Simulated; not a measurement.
**The vacancy V_Al in Al2O3 (R-3c) at charge −2**

How does the lattice of Al2O3 (R-3c) respond to V_Al at charge −2, and which states lie at the filling edge? The model is a cell of 80 host atoms with 1 Al taken out.

Main program and level: unnamed code; plane-wave PAW DFT, PBEsol; relaxation and single points of a defect supercell at fixed charge in a uniform background.

**1. The structure**

The cell holds 79 atoms: 31 Al and 48 O. Cell: a = 10.280 Å, b = 10.280 Å, c = 10.280 Å, α = 55.3°, β = 55.3°, γ = 55.3°. It derives from Al2O3 (space group R-3c). Nearest the centre at fractional (0.426, 0.426, 0.426): O25 at 1.86 Å, O19 at 1.86 Å, O48 at 1.86 Å, O17 at 1.97 Å, O24 at 1.97 Å, O46 at 1.97 Å, Al1 at 2.66 Å, Al32 at 2.80 Å. The cell carries charge −2.

As a file:

```xyz
79
Lattice="4.7739 2.7562 8.6765 -4.7739 2.7562 8.6765 0.0000 -5.5124 8.6765" Properties=species:S:1:pos:R:3 pbc="T T T"
Al    0.0000    0.0000    8.4326
Al    0.0000    0.0000    1.9252
Al    0.0000    0.0000    4.5822
O     0.9268   -1.3781    5.4228
O     1.6569    0.1136    7.5920
O    -1.6569   -0.1136    5.4228
O     0.7301    1.4917    5.4228
O    -0.7301   -1.4917    7.5920
O    -0.9268    1.3781    7.5920
Al    0.0000   -2.7562   12.7708
Al    0.0000   -2.7562   15.4279
Al    0.0000   -2.7562    6.2634
Al    0.0000   -2.7562    8.9205
O     0.9268   -4.1343    9.7611
O     1.6569   -2.6426   11.9302
O    -1.6569   -2.8698    9.7611
O     0.7301   -1.2645    9.7611
O    -0.7301   -4.2479   11.9302
O    -0.9268   -1.3781   11.9302
Al   -2.3869    1.3781   12.7708
Al   -2.3869    1.3781   15.4279
Al   -2.3869    1.3781    6.2634
Al   -2.3869    1.3781    8.9205
O    -1.4601    0.0000    9.7611
O    -0.7301    1.4917   11.9302
O    -4.0438    1.2645    9.7611
O    -1.6569    2.8698    9.7611
O    -3.1170   -0.1136   11.9302
O    -3.3137    2.7562   11.9302
Al   -2.3869   -1.3781   17.1091
Al   -2.3869   -1.3781   19.7662
Al   -2.3869   -1.3781   10.6017
Al   -2.3869   -1.3781   13.2588
O    -1.4601   -2.7562   14.0994
O    -0.7301   -1.2645   16.2685
O    -4.0438   -1.4917   14.0994
O    -1.6569    0.1136   14.0994
O    -3.1170   -2.8698   16.2685
O    -3.3137    0.0000   16.2685
Al    2.3869    1.3781   12.7708
Al    2.3869    1.3781   15.4279
Al    2.3869    1.3781    6.2634
Al    2.3869    1.3781    8.9205
O     3.3137    0.0000    9.7611
O     4.0438    1.4917   11.9302
O     0.7301    1.2645    9.7611
O     3.1170    2.8698    9.7611
O     1.6569   -0.1136   11.9302
O     1.4601    2.7562   11.9302
Al    2.3869   -1.3781   17.1091
Al    2.3869   -1.3781   19.7662
Al    2.3869   -1.3781   10.6017
Al    2.3869   -1.3781   13.2588
O     3.3137   -2.7562   14.0994
O     4.0438   -1.2645   16.2685
O     0.7301   -1.4917   14.0994
O     3.1170    0.1136   14.0994
O     1.6569   -2.8698   16.2685
O     1.4601    0.0000   16.2685
Al    0.0000    2.7562   17.1091
Al    0.0000    2.7562   19.7662
Al    0.0000    2.7562   10.6017
Al    0.0000    2.7562   13.2588
O     0.9268    1.3781   14.0994
O     1.6569    2.8698   16.2685
O    -1.6569    2.6426   14.0994
O     0.7301    4.2479   14.0994
O    -0.7301    1.2645   16.2685
O    -0.9268    4.1343   16.2685
Al    0.0000    0.0000   21.4474
Al    0.0000    0.0000   24.1045
Al    0.0000    0.0000   14.9400
Al    0.0000    0.0000   17.5970
O     0.9268   -1.3781   18.4376
O     1.6569    0.1136   20.6068
O    -1.6569   -0.1136   18.4376
O     0.7301    1.4917   18.4376
O    -0.7301   -1.4917   20.6068
O    -0.9268    1.3781   20.6068
```

The host's dielectric constants go in as inputs: (3.30, 3.30, 3.26) for the electrons alone, (9.72, 9.72, 11.81) with the ions, from a response run on this crystal (DFPT, PBEsol) at that run's own cell.

The cell's shortest repeat is 9.5 Å.

The total moment is held at 1 μB.

**2. Relaxation, PBEsol**

Each atom starts 0.05 Å or so off its site in a random direction: a symmetric start keeps its symmetry, and would miss off-centre moves and Jahn–Teller distortions. Forces are taken at one point at (¼, ¼, ¼). The cell holds 2 electrons more than the neutral one, with a uniform background that keeps it neutral on the whole. The electron count is odd, so at least one spin is unpaired; this run locks the moment at 1 μB.

qm2_M1.relax/input.yaml reads:

```yaml
crystal:
  lattice:
    - [2.38693371, 1.37809682, 4.33826903]
    - [-2.38693371, 1.37809682, 4.33826903]
    - [0.0, -2.75619364, 4.33826903]
  atoms:
    - { symbol: Al, position: [0.64792089, 0.64792089, 0.64792089] }
    - { symbol: Al, position: [0.85207911, 0.85207911, 0.85207911] }
    - { symbol: Al, position: [0.14792089, 0.14792089, 0.14792089] }
    - { symbol: Al, position: [0.35207911, 0.35207911, 0.35207911] }
    - { symbol: O, position: [0.44414023, 0.05585977, 0.75] }
    - { symbol: O, position: [0.94414023, 0.25, 0.55585977] }
    - { symbol: O, position: [0.05585977, 0.75, 0.44414023] }
    - { symbol: O, position: [0.75, 0.44414023, 0.05585977] }
    - { symbol: O, position: [0.25, 0.55585977, 0.94414023] }
    - { symbol: O, position: [0.55585977, 0.94414023, 0.25] }
  supercell: [2, 2, 2]
  defects: [{ vacancy: 1 }]
total_charge: -2
basis:
  ecutwfc: 420
  xc_grid: 2
hamiltonian:
  xc: pbesol
kpoints:
  mp_grid: { grid: [1, 1, 1], shift: [0.25, 0.25, 0.25] }
magnetization:
  spin_polarized: true
  initial_magnetization: 1
  spin_locking: { lock_magnetization: hard }
scf:
  occupations: { method: fixed }
  max_iter: 60
output:
  forces: true
  charged_corrections: { epsilon: [3.3, 3.3, 3.26], static_epsilon: [9.72, 9.72, 11.81] }
relax:
  f_tol: 0.02
  max_steps: 80
  random_displacement: { amplitude: 0.05, seed: 9087 }
checkpoint:
  write: "../qm2_M1.relax.run"
  compress: false
  write_wavefunctions: true
  write_every: 100000
```

Command:

```sh
$ dft run input.yaml --threads 8 --pin off --max-ram 22609MiB --backend cpu --events-out ev --progress --plain --runs-dir out
```

Numbers of over 12 decimals in the logs are rounded to 6 here.

The program printed:

```text
[... repeated set-up lines and file paths are left out, and long positions are rounded to six places ...]
Engine: dft, aarch64-unknown-linux-gnu
Pseudopotentials: kind: paw
Pseudopotential: Al, paw, valence charge 3, recommended cutoff 420 eV (normal), Al.paw
Pseudopotential: O, paw, valence charge 6, recommended cutoff 420 eV (normal), O.paw
Functional definition: PBEsol
  exchange = pbesol_x
  correlation = pbesol_c
Crystal: 79 atoms, lattice volume = 684.980 Å³
Basis set: ecut = 420 eV, 13367 PW (Γ), exchange–correlation on 144×144×144 points (8 copies of the dense FFT grid, shifted against one another)
Bands: 271, of which v1, the nominal top of the filled ones, is band 192 counted from 1 (191 counted from 0)
Symmetry: 1 space group operations
k-points: 1
Non-local potential: Al, projectors of the file, l = 0: 2, l = 1: 2, l = 2: 1
Non-local potential: O, projectors of the file, l = 0: 2, l = 1: 2, l = 2: 1
PAW form: soft (Blöchl's): semilocal exchange-correlation on the pseudo side does not see the compensation charge
PAW frozen core: Al, regenerated for the run's functional, and the local potential with it (the file was generated under x = pbe(κ = 0.804, μ = 0.219515), c = pbe(β = 0.066725))
PAW frozen core: O, regenerated for the run's functional, and the local potential with it (the file was generated under x = pbe(κ = 0.804, μ = 0.219515), c = pbe(β = 0.066725))
PAW one-centre angular grid: Al, 110 points (default); XC on 64 Gauss nodes
PAW one-centre angular grid: O, 110 points (default); XC on 64 Gauss nodes
Initial density: superposition of atomic densities (chi_scale 0.1, normalization cell, long waves kept (reshape's long-wave potential 0.24 eV rms))
Starting moments: Σ|m| = 1 μB on 79 of 79 sites
Initial wavefunctions: pseudopotential atomic-orbital guess
Functional: x = pbesol(κ = 0.804, μ = 0.123457), c = pbesol(β = 0.046)
SCF iter   1: F=—  HF=-43294.826259 eV  |F-HF|=—  |Δ(HF+E_count)|=         —  Δρ=5.34e-2 (↑5.28e-2 ↓5.34e-2)  dr2=7.52e1  dr2_m=3.68e-1  M=1.000 μB ∫|m|=1.021 μB  β_m=0.30  ethr=3.10e-3  ⟨swp⟩=5.0  Hψ=1646  notcnv=0  defer=154
preconditioner: auto → Resta (q_TF=auto, 2.476 Å⁻¹)  ε∞=3.4  [insulator: Δε(μ)=0.165 eV  Ē_g=18.035 eV  n_scr=174 (ndim 8)  ℏωp=27.8 eV  f_vac=0.000  ε∞_Penn≈3.4]
spin=Collinear: Resta preconditioning applied to the charge; magnetization (m = ρ↑ − ρ↓) channel mixes plain (no charge-response kernel on spin).
SCF iter   2: F=—  HF=-43278.544986 eV  |F-HF|=—  |Δ(HF+E_count)|=    1.63e1  Δρ=2.93e-2 (↑2.72e-2 ↓2.93e-2)  dr2=2.05e1  dr2_m=2.63e-1  M=1.000 μB ∫|m|=1.031 μB  β_m=0.43  ethr=3.10e-3  ⟨swp⟩=2.0  Hψ=905  notcnv=0  defer=155
SCF iter   3: F=—  HF=-43274.794017 eV  |F-HF|=—  |Δ(HF+E_count)|=    3.75e0  Δρ=2.78e-2 (↑1.47e-2 ↓2.78e-2)  dr2=9.23e0  dr2_m=6.09e-1  M=1.000 μB ∫|m|=1.102 μB  β_m=0.40  ethr=3.10e-3  ⟨swp⟩=3.0  Hψ=774  notcnv=0  defer=155
SCF iter   4: F=—  HF=-43273.515849 eV  |F-HF|=—  |Δ(HF+E_count)|=    1.28e0  Δρ=1.75e-2 (↑9.48e-3 ↓1.75e-2)  dr2=3.18e0  dr2_m=3.23e-1  M=1.000 μB ∫|m|=1.076 μB  β_m=0.54  ethr=2.41e-3  ⟨swp⟩=2.0  Hψ=860  notcnv=0  defer=154
SCF iter   5: F=—  HF=-43273.582629 eV  |F-HF|=—  |Δ(HF+E_count)|=   6.68e-2  Δρ=1.58e-2 (↑6.60e-3 ↓1.58e-2)  dr2=2.98e0  dr2_m=2.31e-1  M=1.000 μB ∫|m|=1.083 μB  β_m=0.48  ethr=8.31e-4  ⟨swp⟩=2.5  Hψ=778  notcnv=0  defer=155
SCF iter   6: F=—  HF=-43273.352678 eV  |F-HF|=—  |Δ(HF+E_count)|=   2.30e-1  Δρ=1.75e-2 (↑1.78e-3 ↓1.75e-2)  dr2=2.91e0  dr2_m=4.41e-1  M=1.000 μB ∫|m|=1.116 μB  β_m=0.46  ethr=7.79e-4  ⟨swp⟩=2.0  Hψ=642  notcnv=0  defer=154
SCF iter   7: F=—  HF=-43273.284181 eV  |F-HF|=—  |Δ(HF+E_count)|=   6.85e-2  Δρ=1.49e-2 (↑1.57e-3 ↓1.49e-2)  dr2=2.03e0  dr2_m=3.08e-1  M=1.000 μB ∫|m|=1.112 μB  β_m=0.32  ethr=7.60e-4  ⟨swp⟩=2.0  Hψ=480  notcnv=0  defer=152
SCF iter   8: F=—  HF=-43273.190882 eV  |F-HF|=—  |Δ(HF+E_count)|=   9.33e-2  Δρ=6.78e-3 (↑6.64e-4 ↓6.78e-3)  dr2=3.78e-1  dr2_m=7.16e-2  M=1.000 μB ∫|m|=1.080 μB  β_m=0.27  ethr=5.30e-4  ⟨swp⟩=2.0  Hψ=419  notcnv=0  defer=150
SCF iter   9: F=—  HF=-43273.183549 eV  |F-HF|=—  |Δ(HF+E_count)|=   7.33e-3  Δρ=5.24e-3 (↑6.74e-4 ↓5.24e-3)  dr2=2.24e-1  dr2_m=4.39e-2  M=1.000 μB ∫|m|=1.078 μB  β_m=0.63  ethr=9.88e-5  ⟨swp⟩=1.0  Hψ=393  notcnv=0  defer=153
SCF iter  10: F=—  HF=-43273.180032 eV  |F-HF|=—  |Δ(HF+E_count)|=   3.52e-3  Δρ=2.96e-3 (↑3.22e-4 ↓2.96e-3)  dr2=8.64e-2  dr2_m=1.32e-2  M=1.000 μB ∫|m|=1.072 μB  β_m=0.72  ethr=5.84e-5  ⟨swp⟩=2.0  Hψ=397  notcnv=0  defer=153
SCF iter  11: F=—  HF=-43273.180334 eV  |F-HF|=—  |Δ(HF+E_count)|=   3.02e-4  Δρ=2.42e-3 (↑5.10e-4 ↓2.42e-3)  dr2=5.42e-2  dr2_m=7.62e-3  M=1.000 μB ∫|m|=1.075 μB  β_m=0.51  ethr=2.26e-5  ⟨swp⟩=2.0  Hψ=776  notcnv=0  defer=155
SCF iter  12: F=—  HF=-43273.177567 eV  |F-HF|=—  |Δ(HF+E_count)|=   2.77e-3  Δρ=2.30e-3 (↑1.29e-4 ↓2.30e-3)  dr2=4.28e-2  dr2_m=8.45e-3  M=1.000 μB ∫|m|=1.074 μB  β_m=0.48  ethr=1.41e-5  ⟨swp⟩=2.0  Hψ=642  notcnv=0  defer=155
SCF iter  13: F=—  HF=-43273.176961 eV  |F-HF|=—  |Δ(HF+E_count)|=   6.06e-4  Δρ=1.00e-3 (↑7.96e-5 ↓1.00e-3)  dr2=8.47e-3  dr2_m=1.58e-3  M=1.000 μB ∫|m|=1.074 μB  β_m=0.54  ethr=1.12e-5  ⟨swp⟩=1.0  Hψ=393  notcnv=0  defer=152
SCF iter  14: F=—  HF=-43273.177595 eV  |F-HF|=—  |Δ(HF+E_count)|=   6.34e-4  Δρ=1.33e-3 (↑4.39e-5 ↓1.33e-3)  dr2=1.49e-2  dr2_m=2.69e-3  M=1.000 μB ∫|m|=1.074 μB  β_m=0.43  ethr=2.21e-6  ⟨swp⟩=1.5  Hψ=405  notcnv=0  defer=152
SCF iter  15: F=—  HF=-43273.177340 eV  |F-HF|=—  |Δ(HF+E_count)|=   2.55e-4  Δρ=2.97e-4 (↑2.06e-5 ↓2.97e-4)  dr2=7.50e-4  dr2_m=1.38e-4  M=1.000 μB ∫|m|=1.074 μB  β_m=0.53  ethr=2.21e-6  ⟨swp⟩=1.0  Hψ=393  notcnv=0  defer=152
SCF iter  16: F=—  HF=-43273.177330 eV  |F-HF|=—  |Δ(HF+E_count)|=   1.03e-5  Δρ=1.72e-4 (↑1.22e-5 ↓1.72e-4)  dr2=2.60e-4  dr2_m=4.36e-5  M=1.000 μB ∫|m|=1.074 μB  β_m=0.42  ethr=1.96e-7  ⟨swp⟩=1.5  Hψ=394  notcnv=0  defer=152
SCF iter  17: F=—  HF=-43273.177325 eV  |F-HF|=—  |Δ(HF+E_count)|=   4.68e-6  Δρ=2.43e-5 (↑5.56e-6 ↓2.43e-5)  dr2=5.64e-6  dr2_m=7.90e-7  M=1.000 μB ∫|m|=1.074 μB  β_m=0.37  ethr=2.61e-9  ⟨swp⟩=3.0  Hψ=1423  notcnv=0
SCF iter  18: F=—  HF=-43273.177325 eV  |F-HF|=—  |Δ(HF+E_count)|=   1.43e-7  Δρ=3.44e-5 (↑3.10e-6 ↓3.44e-5)  dr2=1.01e-5  dr2_m=1.79e-6  M=1.000 μB ∫|m|=1.074 μB  β_m=0.28  ethr=1.47e-9  ⟨swp⟩=3.0  Hψ=887  notcnv=0
SCF iter  19: F=—  HF=-43273.177325 eV  |F-HF|=—  |Δ(HF+E_count)|=   1.94e-7  Δρ=1.49e-5 (↑2.02e-6 ↓1.49e-5)  dr2=1.78e-6  dr2_m=3.47e-7  M=1.000 μB ∫|m|=1.074 μB  β_m=0.32  ethr=1.47e-9  ⟨swp⟩=1.5  Hψ=956  notcnv=0
[...]
SCF iter   5: F=—  HF=-43278.260223 eV  |F-HF|=—  |Δ(HF+E_count)|=   5.67e-6  Δρ=2.66e-4 (↑5.91e-5 ↓2.66e-4)  dr2=6.63e-4  dr2_m=1.13e-4  M=1.000 μB ∫|m|=1.079 μB  β_m=0.14  ethr=4.25e-8  ⟨swp⟩=2.0  Hψ=396  notcnv=0  defer=149
SCF iter   6: F=—  HF=-43278.260199 eV  |F-HF|=—  |Δ(HF+E_count)|=   2.37e-5  Δρ=1.39e-4 (↑2.70e-5 ↓1.39e-4)  dr2=1.85e-4  dr2_m=3.04e-5  M=1.000 μB ∫|m|=1.079 μB  β_m=0.19  ethr=4.25e-8  ⟨swp⟩=1.0  Hψ=393  notcnv=0  defer=149
SCF iter   7: F=—  HF=-43278.260201 eV  |F-HF|=—  |Δ(HF+E_count)|=   2.17e-6  Δρ=1.38e-5 (↑9.30e-6 ↓1.38e-5)  dr2=2.59e-6  dr2_m=2.11e-7  M=1.000 μB ∫|m|=1.079 μB  β_m=0.36  ethr=4.25e-8  ⟨swp⟩=1.0  Hψ=393  notcnv=0  defer=149
SCF iter   8: F=—  HF=-43278.260703 eV  |F-HF|=—  |Δ(HF+E_count)|=   5.01e-4  Δρ=2.43e-5 (↑5.67e-6 ↓2.43e-5)  dr2=6.01e-6  dr2_m=7.92e-7  M=1.000 μB ∫|m|=1.079 μB  β_m=0.36  ethr=6.76e-10  ⟨swp⟩=2.5  Hψ=676  notcnv=0  defer=149
SCF iter   9: F=—  HF=-43278.260703 eV  |F-HF|=—  |Δ(HF+E_count)|=   1.13e-7  Δρ=1.09e-5 (↑2.18e-6 ↓1.09e-5)  dr2=1.00e-6  dr2_m=2.16e-7  M=1.000 μB ∫|m|=1.079 μB  β_m=0.44  ethr=6.76e-10  ⟨swp⟩=2.0  Hψ=395  notcnv=0  defer=149
SCF iter  10: F=—  HF=-43278.260703 eV  |F-HF|=—  |Δ(HF+E_count)|=   4.99e-9  Δρ=1.06e-5 (↑1.01e-6 ↓1.06e-5)  dr2=9.96e-7  dr2_m=1.87e-7  M=1.000 μB ∫|m|=1.079 μB  β_m=0.48  ethr=2.62e-10  ⟨swp⟩=1.0  Hψ=393  notcnv=0  defer=149
SCF iter  11: F=—  HF=-43278.260702 eV  |F-HF|=—  |Δ(HF+E_count)|=   1.95e-8  Δρ=3.32e-6 (↑5.52e-7 ↓3.32e-6)  dr2=1.03e-7  dr2_m=1.68e-8  M=1.000 μB ∫|m|=1.079 μB  β_m=0.38  ethr=2.61e-11  ⟨swp⟩=3.0  Hψ=1333  notcnv=0
iter 12 did not close the SCF: its close was put off for a magnetic moment that had not settled (scf_convergence_deferred on its scf_iter line)
SCF iter  12: F=-43278.260702 eV  HF=-43278.260702 eV  |F-HF|=3.80e-8  |Δ(HF+E_count)|=  8.08e-10  Δρ=2.10e-6 (↑3.77e-7 ↓2.10e-6)  dr2=4.49e-8  dr2_m=6.34e-9  M=1.000 μB ∫|m|=1.079 μB  β_m=0.29  ethr=2.61e-11  ⟨swp⟩=3.0  Hψ=967  notcnv=0
iter 13 did not close the SCF: its close was put off for a magnetic moment that had not settled (scf_convergence_deferred on its scf_iter line)
SCF iter  13: F=-43278.260702 eV  HF=-43278.260702 eV  |F-HF|=3.75e-8  |Δ(HF+E_count)|=   1.12e-9  Δρ=2.13e-6 (↑2.15e-7 ↓2.13e-6)  dr2=4.43e-8  dr2_m=6.54e-9  M=1.000 μB ∫|m|=1.079 μB  β_m=0.19  ethr=1.17e-11  ⟨swp⟩=1.0  Hψ=943  notcnv=0
SCF iter  14: F=-43278.260702 eV  HF=-43278.260702 eV  |F-HF|=1.46e-11  |Δ(HF+E_count)|=  7.93e-10  Δρ=1.45e-7 (↑1.45e-7 ↓1.40e-7)  dr2=3.15e-10  dr2_m=2.92e-11  M=1.000 μB ∫|m|=1.079 μB  ethr=1.16e-11  ⟨swp⟩=1.0  Hψ=943  notcnv=0
SCF 6 converged in 14 iterations: F = -43278.260702 eV  dr2 = 3.15e-10
relax step   6: F+E_penalty+E_count = -43278.26070249 eV  Δ(F+E_penalty+E_count) = -5.913e-4 eV  max|allowed force component| = 8.684e-3 eV/Å  Δτ_max = 0.0025 Å  (14 SCF iters, accepted)
NSCF: frozen V_eff on 1 k-points
the band table was solved once a step of the walk had ended and its energy, with any forces and stress, was formed, with the checks that follow a solve (2833 applications of the Hamiltonian). They found nothing against the state; [...]
SCF converged after 14 iterations
Stability checked in part: among states of this total moment the steps that led to this state did not find it unstable. No probe was made; neither looks for a lower state of another moment (fixed_total_moment; see scf.lower_state_search)
Magnetization: 1.0000 μB (192.0000 up, 191.0000 down)
Absolute magnetization: 1.0805 μB (∫|ρ↑−ρ↓|, with the PAW one-centre terms)
Spin contamination: 0.0011 ħ² per cell (⟨S²⟩ above its minimum at these occupations)
Per-site moments (μB) at R_I (Å): [(-0.000328444, 0.764202), (-7.014987199792097e-5, 0.766178), (-8.004085730520739e-6, 0.766708), [... 76 left out ...]
Free energy (F): -43278.260702 eV
Harris-Foulkes:  -43278.260702 eV  (|F-HF|=1.46e-11)
Internal energy: -43278.260702 eV  (E = F + TS)
E sigma→0 (E₀):  -43278.260702 eV
Fermi energy:    7.871694 (↑ 7.644736, ↓ 7.871694) eV
--- Per-component energies (eV) ---
  E_band       = 372.431836
  E_kinetic    = 9426.112149
  E_local      = -16077.685897  (includes V_loc(G=0)·N_el)
  E_nonlocal   = 2611.825923
  E_hartree    = 5903.532727
  E_xc         = -4821.682325
  E_vxc        = -5529.864764  (∫ρ·V_xc dr)
  E_paw        = -21443.741625  (= ΣΔE_a)
  E_vpaw       = -1865.142279  (= ΣTr[D̂ρ^β])
  E_aug_tail   = 0.121249  (compensation charges beyond the density's cutoff)
  E_ewald      = -18879.030033
  E_core_change = 2.287129  (= ΣΔE_core)
  E_smearing   = -0.000000  (= −TS)
  E_closure    = -0.000000  (closes the sum)
  E_deformation_potential = -36.434101  (in the stress; not in F)
  Σ components = -43278.260702   (vs F -43278.260702, Δ=0.00e0)
--- Forces (eV/Å), atoms counted from 1 ---
  atom   1  Al     0.00043873     0.00005780     0.00349864
  atom   2  Al    -0.00100187     0.00020136     0.00371209
  [... 14 atoms left out ...]
  atom  17  O      0.00337851    -0.00398362     0.00669313
  [... 1 atom left out ...]
  atom  19  O      0.00097845    -0.00024221     0.00342744
  [... 4 atoms left out ...]
  atom  24  O     -0.00553944     0.00161514     0.00397185
  atom  25  O      0.00113211     0.00502885     0.00036313
  [... 6 atoms left out ...]
  atom  32  Al     0.00582664     0.00212133    -0.00098596
  [... 13 atoms left out ...]
  atom  46  O      0.00207386     0.00401784     0.00714439
  [... 1 atom left out ...]
  atom  48  O      0.00268624     0.00054879     0.00058162
  [... 3 atoms left out ...]
  atom  52  Al    -0.00494966    -0.00229831    -0.00737804
  [... 9 atoms left out ...]
  atom  62  Al     0.00629803    -0.00368734    -0.00750116
  [... 17 atoms left out ...]
  max |Σ_I F_I| component: 9.64e-6 eV/Å
--- Charged-cell corrections in eV (Makov–Payne, q = -2.000 e, ε = [9.720, 9.720, 11.810]) ---
  F (periodic)     = -43278.260702  (uncorrected; the corrections below are reported, never added to it)
  E_corr1          = +0.909765  (monopole, q²α_M/2ε̄L, of the cell on which ε is isotropic)
  F Makov-Payne    = -43277.350938  (F + E_corr1; no measured alignment; for a localised charge, not one spread in a band: unchecked)
  no potential alignment in this run, which stands beside a crystal: run the host's input off dft write-host-input, and read the two finished runs by dft place-levels (neither reads a slab, a wire or a sheet, whose cell leaves a vacuum)
--- Band table (eV) ---
  k-point 0 ↑: bands = ["-11.8495", "-11.3178", "-10.9298", "-10.8928", [... 263 left out ...] "20.3179", "20.3508", "20.4183", "20.4501"]
  k-point 0 ↓: bands = ["-11.8368", "-11.3036", "-10.9211", "-10.8852", [... 263 left out ...] "20.3306", "20.3561", "20.4246", "20.4557"]
--- Relaxed structure (6 steps of the walk, 6 accepted, 0 SCFs on fresh bases) ---
  F+E_penalty+E_count = -43278.26070249 eV   max|allowed force component| = 8.684e-3 eV/Å
  atoms:
    - { symbol: Al, position: [0.331537, 0.331749, 0.331495] }
    - { symbol: Al, position: [0.074094, 0.074246, 0.073991] }
    [... 14 atoms left out ...]
    - { symbol: O, position: [0.369493, 0.209268, 0.533299] }
    [... 1 atom left out ...]
    - { symbol: O, position: [0.262676, 0.476853, 0.640611] }
    [... 4 atoms left out ...]
    - { symbol: O, position: [0.209060, 0.533555, 0.369453] }
    - { symbol: O, position: [0.476669, 0.640803, 0.262704] }
    [... 6 atoms left out ...]
    - { symbol: Al, position: [0.091319, 0.566930, 0.564674] }
    [... 13 atoms left out ...]
    - { symbol: O, position: [0.533349, 0.369708, 0.208998] }
    [... 1 atom left out ...]
    - { symbol: O, position: [0.640595, 0.262916, 0.476673] }
    [... 3 atoms left out ...]
    - { symbol: Al, position: [0.564758, 0.091643, 0.566600] }
    [... 9 atoms left out ...]
    - { symbol: Al, position: [0.566646, 0.564980, 0.091387] }
    [... 17 atoms left out ...]
```

Elapsed: 99 s, on 8 threads of Arm Neoverse V2, shared host; peak memory 2.3 GiB; 12 min of CPU time.

Step by step:

```csv
step,energy less that of the first step (eV),largest force component (eV/Å)
1,0.0000,4.6707
2,-3.4684,2.9728
3,-5.0438,0.2866
4,-5.0746,0.1607
5,-5.0828,0.0464
6,-5.0834,0.0087
```

The atoms that moved most (Å, from the sites as typed, ahead of the random displacement):

```csv
atom,dx,dy,dz,length
Al1,0.000,0.000,0.197,0.197
O19,-0.095,-0.116,0.043,0.156
O48,0.147,-0.025,0.044,0.155
O25,-0.053,0.139,0.044,0.155
O46,0.052,0.072,-0.114,0.144
O17,0.036,-0.081,-0.113,0.144
O24,-0.088,0.009,-0.113,0.144
Al52,-0.127,0.063,0.009,0.142
```

The largest force component ends at 0.0087 eV/Å, within the tolerance of 0.02 eV/Å. The energy fell by 5.08 eV, counted from the randomly displaced start.

Neighbours of the ideal centre at the end:

```
atom  distance (Å)
 O48         2.013
 O19         2.014
 O25         2.015
 O17         2.114
 O46         2.115
 O24         2.116
 Al1         2.458
Al52         2.656
Al62         2.659
Al32         2.659
```

(Continued in part 2 of 2.)

[Logs are printed without paths, hosts, clocks, repeated set-up lines and the standing remarks that a program may print on its own settings, such as how far it seeks lower states.]

[Hosts, paths, dates, database ids (printed as entryN), source tags and the programs' standing remarks are cut or masked in the printed files.]

[A defect's name tells the site on which it was built; relaxed atoms can leave that site.]

[For some hosts the program warned that the k-mesh of the response run may be too coarse for force constants and the static dielectric constant; such warnings are not shown here.]
